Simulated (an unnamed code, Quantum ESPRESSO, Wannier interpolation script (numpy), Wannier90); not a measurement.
# Do two codes agree on the Hall response of SbAs?, part 2 of 2

The same cell of SbAs goes through two programs. Which numbers are robust?

unnamed code, and Quantum ESPRESSO with Wannier90; PBE, plane waves, spinors with spin–orbit coupling; Wannier interpolation.

So far, spin Hall conductivity: step 4 (sums over the zone) 584.

### 8. Wannier90

Level of this step: PBE plane-wave DFT on spinors with spin-orbit coupling, PseudoDojo norm-conserving fully relativistic potentials; Wannier functions (Wannier90).

The subspace is chosen for smoothness across the zone with the frozen states kept; with no localisation steps the functions are the projections of the trial orbitals on that subspace.

Input file w.win:

```
num_wann = 16
num_bands = 26
exclude_bands = 1-20
dis_win_max = 18.27
dis_froz_max = 11.31
dis_num_iter = 100
dis_conv_tol = 1e-7
dis_mix_ratio = 0.8
num_iter = 0
conv_tol = 1e-6
conv_window = 4
num_print_cycles = 50
guiding_centres = true
spinors = true
spn_formatted = true
write_u_matrices = true
begin projections
f=0.229098,0.229098,0.229098:s;p
f=0.770900,0.770900,0.770900:s;p
end projections
begin unit_cell_cart
ang
 2.03271412 1.17358805 3.71659430
 -2.03271412 1.17358805 3.71659430
 0.00000000 -2.34717609 3.71659430
end unit_cell_cart
begin atoms_frac
Sb 0.22909841 0.22909841 0.22909841
As 0.77089959 0.77089959 0.77089959
end atoms_frac
mp_grid = 4 4 4
begin kpoints
 0.0000000000 0.0000000000 0.0000000000
 0.0000000000 0.0000000000 0.2500000000
 0.0000000000 0.0000000000 0.5000000000
 ... (the rest of the uniform mesh)
end kpoints
```

Run with:

```sh
$ OMP_NUM_THREADS=1 mpirun -n 2 wannier90.x w > wannier90.out
```

The program printed:

```text
[excerpt: banners, tables of k-points and intermediate centres left out]
                                    SYSTEM
                                    ------
                              Lattice Vectors (Ang)
                    a_1     2.032714   1.173588   3.716594
                    a_2    -2.032714   1.173588   3.716594
                    a_3     0.000000  -2.347176   3.716594
                   Unit Cell Volume:      53.19715  (Ang^3)
                        Reciprocal-Space Vectors (Ang^-1)
                    b_1     1.545516   0.892304   0.563525
[...]
 All done: wannier90 exiting
```

Hardware: 2 MPI ranks of Arm Neoverse V2, shared host.

Numbers from this step:

```yaml
gauge_invariant_spread: 22.28 Å²
diagonal_spread: 0.05841 Å²
off_diagonal_spread: 10.44 Å²
total_spread: 32.78 Å²
```

Interpolated by postw90 (geninterp) along a path through the zone, the model misses the run's bands near the Fermi energy by 28 meV r.m.s. (138 meV at most).

### 9. Berry-phase sums

The same sums are made on Wannier90's model.

A script takes Wannier90's subspace and gauge as they are, with no iterations of its own, and reads the exact spin matrices. Pairs of states closer than 0.02 eV are damped in the spin and orbital sums (the key broadening serves the optics alone). Meshes are rounded to multiples of the Wannier mesh, and the results are averaged over the point group, which imposes its zeros and equalities. 

Input file berry.in:

```
seed = w
model = wannier90
reduce_mesh = true
fermi_energy = 10.21200
temperature = 100
threads = 2
electrons = 10
meshes = 28 28 28  64 64 64  92 92 92
outer_window = -3.51 18.27
frozen_window = -3.51 11.31
broadening = 0.2
plane = -0.5 -0.5 -0.0  1 0 0  0 1 0
plane_points = 61
node_window = 0.2
node_mesh = 14
```

Run with:

```sh
$ python berry.py berry.in
```

The program printed:

```text
Wannier interpolation of Berry-phase quantities

 bands 26, functions 16, k-points 64 (4 4 4), neighbours 8
 states in the outer window: 18 to 24; frozen: 10 to 14
 subspace: Omega_I = 22.2780 A^2 [...]; least singular value of the projections 5.96e-01; [...]; share on the trial orbitals 0.9907
 total spread 32.7796 A^2
   n      centre (A)                     spread (A^2)
   1    0.0000    0.0000    2.5437     1.5322
   2    0.0000    0.0000    2.5437     1.5322
   3    0.0000    0.0000    2.5540     2.4740
   4    0.0000    0.0000    2.5540     2.4740
   5    0.0000   -0.0713    2.6284     2.5010
   6    0.0000   -0.0713    2.6284     2.5010
[...]
sums are averaged over 12 operations of the point group (6 with time reversal)
 Fermi level of the model for 10 electrons at 100 K: 10.2904 eV (+78 meV from the typed one)
 model ready after 4 s

 anomalous Hall conductivity at the Fermi level (S/cm)
   mesh            T = 0: yz          zx          xy    |  T: yz          zx          xy       seconds   points summed
   28   28   28          0.0         0.0         0.0  |         0.0         0.0         0.0       5.9     21952
   64   64   64          0.0         0.0         0.0  |         0.0         0.0         0.0       7.1     26688
   92   92   92          0.0         0.0         0.0  |         0.0         0.0         0.0      19.6     73984
 mesh 28 28 28: spin Hall z:xy x:yz y:zx     688.6     227.5     130.3; orbital    -297.6    -637.5      77.2; Nernst   0.000   0.000   0.000
 mesh 64 64 64: spin Hall z:xy x:yz y:zx     657.6     264.3      94.1; orbital    -291.4    -639.5      84.3; Nernst   0.000   0.000   0.000
 mesh 92 92 92: spin Hall z:xy x:yz y:zx     656.0     270.4     103.6; orbital    -292.3    -639.6      84.1; Nernst   0.000   0.000   0.000
 largest part removed by the averaging on the shifted mesh 28 28 28 (noise of model and mesh): ahc 88, shc 95, ohc 22

 at the Fermi level, T = 100 K: states below 10.000, density of states 0.284 /eV a cell
[...]
plasma energies xx yy zz (eV):    2.477    2.477    2.381
[...]
spin Hall conductivity ((hbar/e) S/cm); rows current, columns field
   x        89.8        0.0        0.0
             0.0      -89.8      270.4
             0.0     -103.6        0.0
   y         0.0      -89.8     -270.4
           -89.8        0.0        0.0
           103.6        0.0        0.0
   z         0.0      656.0        0.0
          -656.0        0.0        0.0
             0.0        0.0        0.0
 orbital (atom-centred) Hall conductivity ((hbar/e) S/cm); rows current, columns field
   x       209.8        0.0        0.0
             0.0     -209.8     -639.6
             0.0      -84.1        0.0
   y         0.0     -209.8      639.6
          -209.8        0.0        0.0
            84.1        0.0        0.0
   z         0.0     -292.3        0.0
           292.3        0.0        0.0
             0.0        0.0        0.0
 Berry curvature dipole D_ab:   0.0000  -0.2043   0.0000   0.2043   0.0000   0.0000   0.0000   0.0000   0.0000

[...]
curvature map on 61 x 61 points: largest |Omega| x y z (A^2)       43.5       37.6       30.1

 touching points of neighbouring bands within 0.2 eV: 24 found (1 s; the search isn't exhaustive)
    k (fractional)              lower band  E-EF (eV)  Chern number
   0.3612   0.2247   0.2247        9       0.081 line or unresolved
   0.2247   0.2247   0.3612        9       0.081 line or unresolved
   0.2247   0.3612   0.2247        9       0.081 line or unresolved
  -0.2089  -0.3219  -0.2089        9      -0.189 line or unresolved
  -0.2089  -0.2089  -0.3219        9      -0.189 line or unresolved
  -0.3219  -0.2089  -0.2089        9      -0.189 line or unresolved
   0.0943   0.0943   0.4170       11      -0.028 line or unresolved
   0.0943   0.4170   0.0943       11      -0.028 line or unresolved
   0.4170   0.0943   0.0943       11      -0.028 line or unresolved
  -0.1162  -0.1162  -0.3992       11       0.056 line or unresolved
  -0.1162  -0.3992  -0.1162       11       0.056 line or unresolved
  -0.3992  -0.1162  -0.1162       11       0.056 line or unresolved
  -0.0871  -0.0416  -0.4873       11      -0.015 line or unresolved
  -0.0416  -0.0871  -0.4873       11      -0.015 line or unresolved
  -0.0871  -0.4873  -0.0416       11      -0.015 line or unresolved
  -0.4873  -0.0871  -0.0416       11      -0.015 line or unresolved
  -0.4873  -0.0416  -0.0871       11      -0.015 line or unresolved
  -0.0416  -0.4873  -0.0871       11      -0.015 line or unresolved
   0.0871   0.0416   0.4873       11      -0.015 line or unresolved
   0.4873   0.0871   0.0416       11      -0.015 line or unresolved
   0.0871   0.4873   0.0416       11      -0.015 line or unresolved
   0.0416   0.0871   0.4873       11      -0.015 line or unresolved
   0.0416   0.4873   0.0871       11      -0.015 line or unresolved
   0.4873   0.0416   0.0871       11      -0.015 line or unresolved

 done after 38 s
```

The job ended after 39 s (2 threads; peak memory 0.13 GiB; 75 s of CPU time).

Counting electrons on the dense mesh moves the Fermi energy by +78 meV from the typed one; the mesh and smearing of the self-consistent run and the miss of the model all enter. All sums of the script use the moved value.

The model follows the run's bands within 1.1 eV of the Fermi energy to 28 meV r.m.s. and 138 meV at worst, inside the 50 and 400 meV that were set as limits.

On the meshes from coarse to fine the spin Hall component z:xy at 100 K reads 689, 658 and 656 (hbar/e) S/cm. The last step changes it by under 1 %, so at the Fermi energy the sum has settled for this model.

### 10. The two chains compared

Potentials: PAW in the unnamed code, norm-conserving in Quantum ESPRESSO. Cutoffs 699.333 and 775.5 eV, self-consistent meshes 6×6×6 and 6×6×6, smearing 0.05 and 0.05 eV.

```
                                              quantity  unnamed  Quantum ESPRESSO
                spin Hall conductivity ((hbar/e) S/cm)      584               656
miss along the path near the Fermi energy, r.m.s. (eV)  0.03282            0.0278
```

The runs together, line z:xy. The spin Hall conductivity, z:xy by shift of the Fermi energy, zero at the neutral filling; values in (hbar/e) S/cm:

```
shift of the Fermi energy (eV)  unnamed  Quantum ESPRESSO
                         -1.50     101               111
                         -1.35    16.2              15.2
                         -1.20    74.9              74.5
                         -1.05     102               105
                         -0.95     119               122
                         -0.80     153               155
                         -0.65     159               148
                         -0.50     161               157
                         -0.35     148               150
                         -0.20     243               232
                         -0.05     453               475
                          0.00     584               656
                          0.05     749               846
                          0.20    1070              1080
                          0.35     820               792
                          0.50     576               586
                          0.65     492               513
                          0.80     642               676
                          0.95     485               503
                          1.05     390               409
                          1.20     177               185
                          1.35    -119              -124
                          1.50    -322              -318
```

### 11. Size in conductance quanta

The volume an atom is 26.60 Å³, and its cube root, d = 2.99 Å, serves as a length scale. One conductance quantum over that length gives (e²/h)/d = 3.874×10⁻⁵ S / 2.99×10⁻⁸ cm = 1296 S/cm. The computed 656 (ħ/e) × S/cm is 0.51 of that. For a sample with a resistivity of 50 μΩ cm (σ = 2×10⁴ S/cm, a value assumed for the example) the spin Hall angle, θ = (2e/ħ) σ_s/σ, would be 2 × 656/20000 = 6.6 %; authors who leave out the factor 2 quote half of that.

### 12. Results

```json
{"spin Hall conductivity, the unnamed code": "584 (hbar/e) S/cm", "spin Hall conductivity, Quantum ESPRESSO": "656 (hbar/e) S/cm"}
```

The spin Hall conductivities, 584 and 656, differ by 11 % of the larger. Over the scan the two curves (z:xy) lie furthest apart at a shift of 0.05 eV (749 against 846), which is 9.0 % of the larger curve's peak. Both models are summed by one script on like meshes, so this tests the states and the Wannier functions, not the sum. The spin operators differ too: projected for the unnamed code, exact for Quantum ESPRESSO. The orbital Hall values in the logs, -275 and -292, use the same shells but different trial orbitals. Only the intrinsic part is computed; wherever there are carriers, scattering adds side-jump and skew parts of either sign. The cell comes from a database of computed structures and need not be a phase that has been made.

[Logs and program files are shortened in this print: banners, set-up blocks, solver, clock and traceback lines can be left out without a mark of their own.]

[Logs are printed without paths, hosts, clocks, repeated set-up lines and the standing remarks that a program may print on its own settings, such as how far it seeks lower states.]

[Hosts, paths, dates, database ids (printed as entryN), source tags and the programs' standing remarks are cut or masked in the printed files.]

[Where a cell is said to come from a database of computed structures, the database is the Materials Project.]

[Lattice constants of own cells that a recipe calls measured were typed without a cited source.]

[This study's Quantum ESPRESSO runs used version 7.5.]
